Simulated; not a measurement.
# Polarisability and absorbance of two-dimensional MoS2 (model structure)

A sheet has no bulk dielectric constant, so the results for MoS2 (model structure) are given per area. The structure is a model built here, which may or may not match a known phase.

Calculated with an electronic-structure code; DFT, PBE, plane-wave PAW, default files, scalar-relativistic, independent-particle optical response without local fields.

**1. Set-up**

The cell holds 3 atoms: 1 Mo and 2 S. Its edges and angles: a = 3.122 Å, b = 3.122 Å, c = 29.917 Å, α = 90.0°, β = 90.0°, γ = 120.0°. All W replaced by Mo in a single layer of WS2. Vacuum lies along c. The height across the vacuum is the one that the program set for its solve, not the one typed.

**2. Relaxation**

Spectra hang on bond lengths, so the cell is first brought to its minimum.

This step: DFT, PBE, plane-wave PAW, default files, scalar-relativistic, relaxation.

input.yaml reads:

```yaml
crystal:
  lattice:
    - [3.12189991, 0.0, 0.0]
    - [-1.56094996, 2.70364463, 0.0]
    - [0.0, 0.0, 19.11892362]
  atoms:
    - { symbol: Mo, position: [0.66666667, 0.33333333, 0.5] }
    - { symbol: S, position: [0.0, 0.0, 0.5799877] }
    - { symbol: S, position: [0.0, 0.0, 0.4200123] }
  periodic: [true, true, false]
kpoints:
  mp_grid: { grid: [10, 10, 1] }
scf:
  occupations: { method: fermi_dirac, width: 0.05 }
hamiltonian:
  xc: pbe
  pseudopotentials: { kind: paw }
output:
  forces: true
  stress: true
relax:
  f_tol: 0.02
  max_steps: 50
  cell: {}
```

Run with:

```console
dft run input.yaml --threads 4 --pin off --max-ram 8192MiB --backend cpu --events-out ev --progress --plain --runs-dir out
```

Numbers of over 12 decimals in the logs are rounded to 6 here.

Output:

```text
Warning: crystal.periodic: the lattice vector that does not repeat stood 0.000° off the slab's normal, 19.119 Å along it as the deck builds it. The run solves the slab on a vector along the normal, 29.917 Å long, with every atom where it was (on the deck's vector they left 16.06 Å outside them, and the widest stretch free of ions among them is 1.53 Å). A fractional position that the run reports is one of the run's ce [...]
crystal.periodic: the lattice vector that does not repeat stood 0.000° off the slab's normal, 19.119 Å along it as the deck builds it. The run solves the slab on a vector along the normal, 29.917 Å long, with every atom where it was (on the deck's vector they left 16.06 Å outside them, and the widest stretch free of ions among them is 1.53 Å). A fractional position that the run reports is one of the run's cell, which [...]
Engine: dft, x86_64-unknown-linux-gnu
Pseudopotentials: kind: paw
Pseudopotential: Mo, paw, valence charge 14, recommended cutoff 420 eV (normal), Mo.paw
Pseudopotential: S, paw, valence charge 6, recommended cutoff 420 eV (normal), S.paw
Functional definition: PBE
  parameter kappa = 0.804
  parameter beta = 0.066725
  exchange = pbe_x(kappa = kappa, mu = beta*pi^2/3)
  correlation = pbe_c(beta = beta)
Crystal: 3 atoms, lattice volume = 252.516 Å³
Basis set: ecut = 420 eV, 4923 PW (Γ), exchange–correlation on 48×48×400 points (8 copies of the dense FFT grid, shifted against one another)
Bands: 17, of which v1, the nominal top of the filled ones, is band 13 counted from 1 (12 counted from 0)
Symmetry: 12 space group operations
Space group: P-6m2 (ITA 187), of the structure as read, at distance tolerance 6.3e-5 Å
k-points: 14 of 100 (time reversal used)
Non-local potential: Mo, projectors of the file, l = 0: 3, l = 1: 2, l = 2: 2, l = 3: 1
Non-local potential: S, projectors of the file, l = 0: 2, l = 1: 2, l = 2: 2
PAW form: soft (Blöchl's): semilocal exchange-correlation on the pseudo side does not see the compensation charge
PAW one-centre angular grid: Mo, 590 points (default); XC on 64 Gauss nodes
PAW one-centre angular grid: S, 110 points (default); XC on 64 Gauss nodes
Initial density: superposition of atomic densities (neutral atoms: chi_scale 0, normalization atom), corrected by the library's trained network
Initial wavefunctions: pseudopotential atomic-orbital guess
Functional: x = pbe(κ = 0.804, μ = 0.219515), c = pbe(β = 0.066725)
SCF iter   1: F=—  HF=-6762.712267 eV  |F-HF|=—  |Δ(HF+E_count)|=         —  Δρ=2.78e-3  dr2=1.29e-2  ethr=1.77e-3  ⟨swp⟩=15.4  Hψ=2460  notcnv=0
preconditioner: auto → none  [insulator: Δε(μ)=1.922 eV  Ē_g=8.391 eV  σ=0.050 eV  W_gap=1.00  n_scr=16 (ndim 8)  ℏωp=9.9 eV  f_vac=0.766  D(μ)=0.00/eV (n_scr^D=0)  ε∞_Penn≈2.4]
SCF iter   2: F=—  HF=-6762.723294 eV  |F-HF|=—  |Δ(HF+E_count)|=   1.10e-2  Δρ=2.64e-3  dr2=4.27e-2  ethr=4.94e-5  ⟨swp⟩=4.1  Hψ=803  notcnv=0
SCF iter   3: F=—  HF=-6762.718654 eV  |F-HF|=—  |Δ(HF+E_count)|=   4.64e-3  Δρ=1.24e-3  dr2=3.49e-3  ethr=4.94e-5  ⟨swp⟩=2.6  Hψ=489  notcnv=0
SCF iter   4: F=—  HF=-6762.720191 eV  |F-HF|=—  |Δ(HF+E_count)|=   1.54e-3  Δρ=2.53e-4  dr2=7.42e-5  ethr=1.34e-5  ⟨swp⟩=3.1  Hψ=410  notcnv=0
SCF iter   5: F=—  HF=-6762.720182 eV  |F-HF|=—  |Δ(HF+E_count)|=   8.54e-6  Δρ=5.19e-5  dr2=2.05e-6  ethr=2.85e-7  ⟨swp⟩=3.3  Hψ=573  notcnv=0
SCF iter   6: F=—  HF=-6762.720186 eV  |F-HF|=—  |Δ(HF+E_count)|=   4.26e-6  Δρ=1.08e-5  dr2=1.11e-7  ethr=7.87e-9  ⟨swp⟩=3.6  Hψ=553  notcnv=0
SCF iter   7: F=-6762.720187 eV  HF=-6762.720187 eV  |F-HF|=4.25e-8  |Δ(HF+E_count)|=   3.68e-7  Δρ=1.46e-6  dr2=4.84e-9  ethr=3.85e-10  ⟨swp⟩=7.4  Hψ=1240  notcnv=0
SCF 1 converged in 7 iterations: F = -6762.720187 eV  dr2 = 4.84e-9
  greatest PAW one-centre occupation: 0.998 electrons in one spin orbital (limit 2), on the Mo atom at site 0 (counted from 0), in its partial waves of l = 0
relax step   1: F+E_penalty+E_count = -6762.72018668 eV  Δ(F+E_penalty+E_count) = +0.000e0 eV  max|allowed force component| = 1.112e0 eV/Å  Δτ_max = 0.0000 Å  P = +5.863 N/m  Ω = 252.516 Å³  fix = [c, alpha, beta]  reactions: c +0.000 N/m  (7 SCF iters, dr2 threshold 1.00e-7 eV, accepted)
Crystal: 3 atoms, lattice volume = 261.857 Å³
Basis set: ecut = 420 eV, 5127 PW (Γ), exchange–correlation on 48×48×400 points (8 copies of the dense FFT grid, shifted against one another)
Initial density: handed on by an earlier stage of this run
Initial wavefunctions: those handed on with the density
iter 1 solved again at ethr=1.82e-4 eV; its pass at ethr=3.10e-3 eV (dr2=4.74e-2 eV) is discarded
SCF iter   1: F=—  HF=-6762.821235 eV  |F-HF|=—  |Δ(HF+E_count)|=         —  Δρ=2.33e-3  dr2=4.06e-2  ethr=1.82e-4  ⟨swp⟩=2.0  Hψ=2198  notcnv=0
preconditioner: auto → none  [insulator: Δε(μ)=1.921 eV  Ē_g=8.033 eV  σ=0.050 eV  W_gap=1.00  n_scr=16 (ndim 8)  ℏωp=9.7 eV  f_vac=0.765  D(μ)=0.00/eV (n_scr^D=0)  ε∞_Penn≈2.5]
SCF iter   2: F=—  HF=-6762.841523 eV  |F-HF|=—  |Δ(HF+E_count)|=   2.03e-2  Δρ=4.68e-3  dr2=1.96e-1  ethr=1.56e-4  ⟨swp⟩=4.0  Hψ=608  notcnv=0  recentre
SCF iter   3: F=—  HF=-6762.815557 eV  |F-HF|=—  |Δ(HF+E_count)|=   2.60e-2  Δρ=1.09e-3  dr2=5.20e-3  ethr=1.56e-4  ⟨swp⟩=3.6  Hψ=596  notcnv=0
SCF iter   4: F=—  HF=-6762.814957 eV  |F-HF|=—  |Δ(HF+E_count)|=   6.00e-4  Δρ=3.22e-4  dr2=1.75e-4  ethr=2.00e-5  ⟨swp⟩=3.0  Hψ=476  notcnv=0
SCF iter   5: F=—  HF=-6762.814815 eV  |F-HF|=—  |Δ(HF+E_count)|=   1.43e-4  Δρ=1.05e-4  dr2=1.35e-5  ethr=6.75e-7  ⟨swp⟩=3.4  Hψ=525  notcnv=0
SCF iter   6: F=—  HF=-6762.814818 eV  |F-HF|=—  |Δ(HF+E_count)|=   2.97e-6  Δρ=4.20e-5  dr2=2.16e-6  ethr=5.21e-8  ⟨swp⟩=3.3  Hψ=470  notcnv=0
SCF iter   7: F=-6762.814818 eV  HF=-6762.814818 eV  |F-HF|=4.17e-9  |Δ(HF+E_count)|=   2.27e-7  Δρ=2.54e-6  dr2=1.30e-8  ethr=1.15e-9  ⟨swp⟩=5.3  Hψ=1427  notcnv=0
SCF 2 converged in 7 iterations: F = -6762.814818 eV  dr2 = 1.30e-8
relax step   2: F+E_penalty+E_count = -6762.81481800 eV  Δ(F+E_penalty+E_count) = -9.463e-2 eV  max|allowed force component| = 1.170e-1 eV/Å  Δτ_max = 0.0416 Å  P = +0.062 N/m  Ω = 261.857 Å³  energy of the carried Pulay correction = -2.305e-4 eV  fix = [c, alpha, beta]  reactions: c +0.000 N/m  (7 SCF iters, dr2 threshold 3.00e-7 eV, accepted)
Crystal: 3 atoms, lattice volume = 263.783 Å³
Basis set: ecut = 420 eV, 5223 PW (Γ), exchange–correlation on 48×48×400 points (8 copies of the dense FFT grid, shifted against one another)
iter 1 solved again at ethr=2.45e-6 eV; its pass at ethr=3.10e-3 eV (dr2=6.37e-4 eV) is discarded
SCF iter   1: F=—  HF=-6762.815633 eV  |F-HF|=—  |Δ(HF+E_count)|=         —  Δρ=4.83e-4  dr2=5.89e-4  ethr=2.45e-6  ⟨swp⟩=4.4  Hψ=2357  notcnv=0
preconditioner: auto → none  [insulator: Δε(μ)=1.738 eV  Ē_g=8.010 eV  σ=0.050 eV  W_gap=1.00  n_scr=16 (ndim 8)  ℏωp=9.7 eV  f_vac=0.766  D(μ)=0.00/eV (n_scr^D=0)  ε∞_Penn≈2.5]
SCF iter   2: F=—  HF=-6762.815523 eV  |F-HF|=—  |Δ(HF+E_count)|=   1.10e-4  Δρ=2.69e-4  dr2=2.95e-4  ethr=2.26e-6  ⟨swp⟩=2.9  Hψ=450  notcnv=0
SCF iter   3: F=—  HF=-6762.815416 eV  |F-HF|=—  |Δ(HF+E_count)|=   1.08e-4  Δρ=2.83e-4  dr2=5.84e-4  ethr=1.13e-6  ⟨swp⟩=3.1  Hψ=479  notcnv=0
SCF iter   4: F=—  HF=-6762.815339 eV  |F-HF|=—  |Δ(HF+E_count)|=   7.70e-5  Δρ=6.62e-5  dr2=1.23e-5  ethr=1.13e-6  ⟨swp⟩=2.4  Hψ=337  notcnv=0
SCF iter   5: F=—  HF=-6762.815339 eV  |F-HF|=—  |Δ(HF+E_count)|=   1.25e-7  Δρ=1.44e-5  dr2=4.12e-7  ethr=4.74e-8  ⟨swp⟩=3.4  Hψ=500  notcnv=0
SCF iter   6: F=-6762.815339 eV  HF=-6762.815339 eV  |F-HF|=4.70e-8  |Δ(HF+E_count)|=   1.91e-8  Δρ=3.71e-6  dr2=6.05e-8  ethr=1.15e-9  ⟨swp⟩=7.1  Hψ=1162  notcnv=0
SCF 3 converged in 6 iterations: F = -6762.815339 eV  dr2 = 6.05e-8
relax step   3: F+E_penalty+E_count = -6762.81533863 eV  Δ(F+E_penalty+E_count) = -5.206e-4 eV  max|allowed force component| = 4.741e-2 eV/Å  Δτ_max = 0.0128 Å  P = -0.223 N/m  Ω = 263.783 Å³  energy of the carried Pulay correction = -2.770e-4 eV  fix = [c, alpha, beta]  reactions: c -0.000 N/m  (6 SCF iters, dr2 threshold 3.00e-7 eV, accepted)
[...]
relax step   4: F+E_penalty+E_count = -6762.81581397 eV  Δ(F+E_penalty+E_count) = -4.753e-4 eV  max|allowed force component| = 1.997e-3 eV/Å  Δτ_max = 0.0046 Å  P = -0.011 N/m  Ω = 262.798 Å³  energy of the carried Pulay correction = -2.532e-4 eV  fix = [c, alpha, beta]  reactions: c -0.000 N/m  (6 SCF iters, dr2 threshold 1.40e-7 eV, accepted)
Initial wavefunctions: pseudopotential atomic-orbital guess (no wavefunctions were taken with the density)
iter 1 solved again at ethr=1.68e-7 eV; its pass at ethr=3.10e-3 eV (dr2=4.37e-5 eV) is discarded
SCF iter   1: F=—  HF=-6762.815869 eV  |F-HF|=—  |Δ(HF+E_count)|=         —  Δρ=4.41e-5  dr2=3.07e-7  ethr=1.68e-7  ⟨swp⟩=6.7  Hψ=3633  notcnv=0
preconditioner: auto → none  [insulator: Δε(μ)=1.793 eV  Ē_g=8.019 eV  σ=0.050 eV  W_gap=1.00  n_scr=16 (ndim 8)  ℏωp=9.7 eV  f_vac=0.766  D(μ)=0.00/eV (n_scr^D=0)  ε∞_Penn≈2.5]
SCF iter   2: F=—  HF=-6762.815940 eV  |F-HF|=—  |Δ(HF+E_count)|=   7.09e-5  Δρ=2.20e-5  dr2=1.14e-7  ethr=1.18e-9  ⟨swp⟩=3.5  Hψ=550  notcnv=0
SCF iter   3: F=—  HF=-6762.816030 eV  |F-HF|=—  |Δ(HF+E_count)|=   8.98e-5  Δρ=1.11e-5  dr2=6.48e-7  ethr=4.40e-10  ⟨swp⟩=4.2  Hψ=564  notcnv=0  recentre
SCF iter   4: F=—  HF=-6762.816051 eV  |F-HF|=—  |Δ(HF+E_count)|=   2.14e-5  Δρ=1.71e-6  dr2=1.26e-9  ethr=4.40e-10  ⟨swp⟩=3.4  Hψ=538  notcnv=0
SCF iter   5: F=—  HF=-6762.816054 eV  |F-HF|=—  |Δ(HF+E_count)|=   2.45e-6  Δρ=3.13e-7  dr2=8.03e-11  ethr=4.85e-12  ⟨swp⟩=4.4  Hψ=651  notcnv=0
SCF iter   6: F=-6762.816054 eV  HF=-6762.816054 eV  |F-HF|=5.48e-9  |Δ(HF+E_count)|=   2.36e-7  Δρ=6.67e-8  dr2=9.71e-12  ethr=1.00e-12  ⟨swp⟩=11.2  Hψ=1720  notcnv=0
SCF 5 converged in 6 iterations: F = -6762.816054 eV  dr2 = 9.71e-12
relax step   5: F+E_penalty+E_count = -6762.81605408 eV  Δ(F+E_penalty+E_count) = -2.401e-4 eV  max|allowed force component| = 2.095e-3 eV/Å  Δτ_max = 0.0000 Å  P = -0.012 N/m  Ω = 262.798 Å³  fix = [c, alpha, beta]  reactions: c -0.000 N/m  stress off target by 1.17e-2 N/m on what of the cell is left free  SCF on the basis re-selected at this cell (its energy is not comparable with the rows above)  (6 SCF iters)
basis re-selected at this cell: Δ(F+E_penalty+E_count) = -2.401e-4 eV, ΔP = -0.000 N/m vs the last step (what re-selecting the basis moved, of the pressure what is left beyond the Pulay correction that the steps carried, after the strain that the cell walked since its last selection, with what the two solves' SCF thresholds leave and, on support functions, any second-order correction that the steps lacked; it is no m [...]
SCF converged after 6 iterations
Free energy (F): -6762.816054 eV
Harris-Foulkes:  -6762.816054 eV  (|F-HF|=5.48e-9)
Internal energy: -6762.816054 eV  (E = F + TS)
E sigma→0 (E₀):  -6762.816054 eV
Fermi energy:    -5.065532 eV
--- Per-component energies (eV) ---
  E_band       = -576.057242
  E_kinetic    = 654.885346
  E_local      = -43927.429083  (includes V_loc(G=0)·N_el)
  E_nonlocal   = 199.060938
  E_hartree    = 21527.515718
  E_xc         = -378.031246
  E_vxc        = -404.338974  (∫ρ·V_xc dr)
  E_paw        = -4401.470092  (= ΣΔE_a)
  E_vpaw       = -153.267221  (= ΣTr[D̂ρ^β])
  E_aug_tail   = 0.000043  (compensation charges beyond the density's cutoff)
  E_ewald      = 19562.652322
  E_smearing   = -0.000000  (= −TS)
  E_closure    = -0.000000  (closes the sum)
  Σ components = -6762.816054   (vs F -6762.816054, Δ=0.00e0)
--- Forces (eV/Å), atoms counted from 1 ---
  atom   1  Mo     0.00000000    -0.00000000     0.00000000
  atom   2  S      0.00000000     0.00000000    -0.00209538
  atom   3  S      0.00000000     0.00000000     0.00209538
  max |Σ_I F_I| component: 5.12e-17 eV/Å
--- 2D stress c σ (N/m, compression-positive) ---
       -0.011683      -0.000000      -0.000000
       -0.000000      -0.011683      -0.000000
       -0.000000      -0.000000      -0.000000
  P = ½ c Tr σ = -0.0117 N/m
--- Relaxed structure (4 steps of the walk, 4 accepted, 1 SCFs on fresh bases) ---
  F+E_penalty+E_count = -6762.81605408 eV   max|allowed force component| = 2.095e-3 eV/Å   (the final SCF, on the basis selected at the relaxed cell)
  cell:  # Å, volume = 262.7976 Å³
    - [3.184825, 2.944936330195944e-9, 0]
    - [-1.592412, 2.758139, 0]
    - [0, 0, 29.917115]
  atoms:
    - { symbol: Mo, position: [0.666667, 0.333333, 0.319532] }
    - { symbol: S, position: [2.4671622746470687e-17, 3.70074342231036e-17, 0.371767] }
    - { symbol: S, position: [2.4671622746470687e-17, 3.70074342231036e-17, 0.267296] }
```

Elapsed: 6.2 s, on 4 threads of AMD EPYC 7R43, shared host; peak memory 0.56 GiB.

With the open boundary the program solves in a cell lengthened to 29.9 Å along the normal; volumes below are of that cell.

Step by step:

| step | energy less that of the first step (eV) | largest force component (eV/Å) | volume (Å³) |
| --- | --- | --- | --- |
| 1 | 0.0000 | 1.1116 | 252.52 |
| 2 | -0.0946 | 0.1170 | 261.86 |
| 3 | -0.0952 | 0.0474 | 263.78 |
| 4 | -0.0956 | 0.0020 | 262.80 |
| 5* | -0.0959 | 0.0021 | 262.80 |

Relaxation steps marked * repeat the geometry before them on a plane-wave basis chosen anew for their cell, so energy and pressure can jump there.

Forces are held to the 12 operations that the run works with; a distortion that breaks them can't arise in this run.

| cell as run | before | after | change |
| --- | --- | --- | --- |
| a (Å) | 3.122 | 3.185 | +2.0 % |
| b (Å) | 3.122 | 3.185 | +2.0 % |

The atoms that moved most (Å, along periodic axes as changes of fractional coordinates times the final cell, across vacuum about the mean position):

| atom | dx | dy | dz | length |
| --- | --- | --- | --- | --- |
| S3 | 0.000 | 0.000 | -0.033 | 0.033 |
| S2 | 0.000 | 0.000 | 0.033 | 0.033 |

The relaxed structure:

```cif
data_structure
_symmetry_space_group_name_H-M 'P 1'
_symmetry_Int_Tables_number 1
_cell_length_a 3.1848
_cell_length_b 3.1848
_cell_length_c 29.9171
_cell_angle_alpha 90.000
_cell_angle_beta 90.000
_cell_angle_gamma 120.000
_cell_volume 262.80
loop_
_atom_site_label
_atom_site_type_symbol
_atom_site_fract_x
_atom_site_fract_y
_atom_site_fract_z
_atom_site_occupancy
Mo1 Mo 0.66667 0.33333 0.31953 1
S2 S 0.00000 0.00000 0.37177 1
S3 S 0.00000 0.00000 0.26730 1
```

The relaxation ends with a largest force component of 0.0021 eV/Å.

(Continued in part 2 of 2.)

[Logs are printed without paths, hosts, clocks, repeated set-up lines and the standing remarks that a program may print on its own settings, such as how far it seeks lower states.]

[Hosts, paths, dates, database ids (printed as entryN), source tags and the programs' standing remarks are cut or masked in the printed files.]
